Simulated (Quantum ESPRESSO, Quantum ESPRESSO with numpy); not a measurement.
# What limits the mobility in K2Se, part 2 of 2

Estimate the carrier mobilities of K2Se from masses, dielectric constants, phonons and deformation potentials. The cell was relaxed beforehand at this level; its volume lies 10.2 % under that of the starting entry.

Quantum ESPRESSO 7.5; DFT LDA, scalar-relativistic, plane waves, GBRV ultrasoft pseudopotentials.

So far, mean eps_0 (ions relaxed, fixed cell): step 6 (modes, infrared intensities and the static constant) 5.63.

**7. Zone-centre modes with the field of longitudinal waves**

dynmat.in

```
 &input
    fildyn='g.dyn',
    asr='simple',
    fileig='dynmat.eig',
    q(1)=1.0,
    q(2)=0.0,
    q(3)=0.0,
 /
```

Launch:

```bash
$ dynmat.x -in dynmat.in > dynmat.out
```

The program printed:

```text
[banner, memory and clock lines left out]
Program DYNMAT v.7.5

     Reading Dynamical Matrix from file g.dyn
     ...Force constants read
     ...epsilon and Z* read

     Polarizability (A^3 units)
     multiply by 0.550131 for Clausius-Mossotti correction
        19.831883    0.000000   -0.000000
        -0.000000   19.831883    0.000000
         0.000000   -0.000000   19.831883

     IR activities are in (D/A)^2/amu units

# mode   [cm-1]    [THz]      IR
    1     -0.00   -0.0000    0.0000
    2     -0.00   -0.0000    0.0000
    3      0.00    0.0000    0.0000
[...]
freq (    7) =       4.153399 [THz] =     138.542482 [cm-1]
 (  0.000000   0.000000    -0.579237   0.000000     0.000000   0.000000   )
 (  0.000000   0.000000    -0.579237   0.000000     0.000000   0.000000   )
 (  0.000000   0.000000     0.573557   0.000000     0.000000   0.000000   )
     freq (    8) =       4.153399 [THz] =     138.542482 [cm-1]
[...]
freq (    9) =       5.305490 [THz] =     176.972107 [cm-1]
[...]
(  0.579237   0.000000    -0.000000   0.000000    -0.000000   0.000000   )
 ( -0.573557   0.000000    -0.000000   0.000000     0.000000   0.000000   )
 **************************************************************************
```

Run time: 0.47 s. Hardware: 1 thread of Arm Neoverse V2, shared host; peak memory 0.21 GiB.

**8. Polaron and mobility models**

The masses and dielectric data now enter closed formulas: Feynman's polaron for polar coupling, and, with the potentials and the stiffness, relaxation times for acoustic, polar and impurity scattering.

This step: DFT LDA, scalar-relativistic, plane waves, GBRV ultrasoft pseudopotentials (Quantum ESPRESSO with numpy post-processing).

This step gave:

```yaml
electron_hydrogenic_level: 129 meV, effective-mass donor or acceptor, conductivity mass and static constant
electron_bohr_radius: 9.89 Å
```

Parabolic valleys; elastic rates added, polar scattering with in-scattering (Rode's ladder). Electrons at 300 K, model:

```
n = N_ionised (cm^-3)  mobility (cm²/Vs)  |S| (uV/K)  conductivity (S/cm)  power factor (uW/cm K²)
              1.00e15                 89         935               0.0143                   0.0125
              1.00e16               87.5         739                 0.14                   0.0764
              1.00e17               81.1         548                  1.3                     0.39
              1.00e18               69.2         363                 11.1                     1.46
              1.00e19               62.4         180                 99.9                     3.24
              1.00e20               55.8          55                  895                     2.75
```

Isotropic Froehlich model, one effective LO mode; binding, v, w, mass and radius near 0 K, while the mobility takes v and w at 300 K. Polarons, by row:

```csv
carrier,Froehlich alpha,alpha hw (meV),Feynman binding energy (meV),v,w,model mass v²/w² (band masses),radius (Å),Hellwarth mobility at 300 K (cm²/Vs)
electron,1.53,33.6,34.5,3.13,2.74,1.3,48.7,64.7
hole,7.88,173,210,7.46,1.39,28.6,3.01,0.0732
```

300 K, model. Mobility, electron, mobility against carriers:

```
carriers (cm^-3)  mobility, electron, mobility (cm²/Vs)
          1.0e15                                     89
          1.0e16                                   87.5
          1.0e17                                   81.1
          1.0e18                                   69.2
          1.0e19                                   62.4
          1.0e20                                   55.8
```

Models at n = N_ionised = 1e16 cm^-3; no intervalley or optical deformation scattering. Electron mobility against temperature; values in cm²/Vs:

| temperature (K) | Hellwarth polaron | acoustic | polar optical | impurity | total |
| --- | --- | --- | --- | --- | --- |
| 100 | 228 | 6.1e5 | 665 | 4240 | 462 |
| 150 | 122 | 3.4e5 | 238 | 6590 | 208 |
| 200 | 89.4 | 2.2e5 | 143 | 9140 | 135 |
| 300 | 64.7 | 1.2e5 | 89.4 | 14700 | 87.5 |
| 400 | 54 | 76900 | 71.3 | 20900 | 70.6 |
| 500 | 47.7 | 55000 | 61.9 | 27500 | 61.5 |
| 700 | 40.2 | 33200 | 51.5 | 41900 | 51.2 |

Models at n = N_ionised = 1e16 cm^-3; no intervalley or optical deformation scattering. Hole mobility, Hellwarth polaron against temperature:

| temperature (K) | hole mobility, Hellwarth polaron (cm²/Vs) |
| --- | --- |
| 100 | 0.279 |
| 150 | 0.114 |
| 200 | 0.0825 |
| 300 | 0.0732 |
| 400 | 0.0755 |
| 500 | 0.0785 |
| 700 | 0.0824 |

Formulas: α = (e²/4πε₀ħ)(1/ε∞ − 1/ε₀)√(m/2ħω) with the density-of-states mass of one valley; Feynman's variational v and w at temperature (Ōsaka), with Hellwarth's mobility on the conductivity mass; acoustic rate ∝ D² kT g(E)/C; Brooks–Herring impurities; elastic rates added at each energy, and the polar term solved with its in-scattering on Rode's ladder of energies E ± ħω; hydrogenic level 13.6 eV · m/ε₀² on the conductivity mass.

The models took:

| Quantity | Value |
| --- | --- |
| masses from | DFT LDA, scalar-relativistic, plane waves, GBRV ultrasoft pseudopotentials  |
| coupling from | DFT LDA, scalar-relativistic, plane waves, GBRV ultrasoft pseudopotentials  |
| ε∞ | 3.453  |
| ε static | 5.635  |
| LO energy | 21.94 meV, effective (Hellwarth-Biaggio B) |
| longitudinal modulus | 34.1 GPa |
| potential reference | deepest semicore band  |
| electron DOS mass | 0.301 m_e, one valley and band |
| electron conductivity mass | 0.301 m_e |
| electron valleys or bands | 1  |
| electron deformation potential | 0.59 eV (0.5 at least) |
| hole DOS mass | 7.97 m_e, one valley and band |
| hole conductivity mass | 10.9 m_e |
| hole valleys or bands | 6  |

**9. Results**

```yaml
electron_polaron: α = 1.53, binding 34.5 meV, Hellwarth mobility (polar modes) 64.7 cm²/Vs at 300 K
hole_polaron: α = 7.88, binding 210 meV, Hellwarth mobility (polar modes) 0.0732 cm²/Vs at 300 K
electron_mobility_model_300_k_1e17_cm_minus3: 81.1 cm²/Vs
electron_hydrogenic_level: 129 meV, effective-mass donor or acceptor, conductivity mass and static constant
electron_bohr_radius: 9.89 Å
```

The electron couples with intermediate strength. The hole couples strongly (α over 6): the continuum model fails near the lattice spacing, and a small polaron is likely. No relaxation-time mobility is given for the hole: its polar coupling is too strong for a scattering picture. The continuum model cannot tell whether a carrier traps itself on a few atoms, as holes do in many halides and oxides. The polaron radius of the hole lies under the size of the cell, where the continuum picture fails. Two models stand side by side: the polaron model dresses the carrier and counts polar modes alone, while the relaxation-time model keeps the bare mass and adds acoustic and impurity scattering, so their mobilities need not agree. Hellwarth's formula also reads low where kT is well under the phonon energy, by about 3kT/2ħω. For electrons at 300 K and 1e16 cm⁻³ the polar optical scattering limits the model's mobility. These are closed-form models on parabolic, isotropic bands, good for trends. They leave out intervalley, optical deformation and piezoelectric scattering, so where polar coupling is weak the mobilities can be several times too high, for holes up to ten times. Semilocal functionals usually give gaps that are too small, and light masses that are too light along with them. Spin–orbit coupling is left out, which can shift and split bands of the heavier elements.

[Launcher and loader lines and one remark on files are left out of these logs.]

[Logs are printed without paths, hosts, clocks, repeated set-up lines and the standing remarks that a program may print on its own settings, such as how far it seeks lower states.]

[Hosts, paths, dates, database ids (printed as entryN), source tags and the programs' standing remarks are cut or masked in the printed files.]
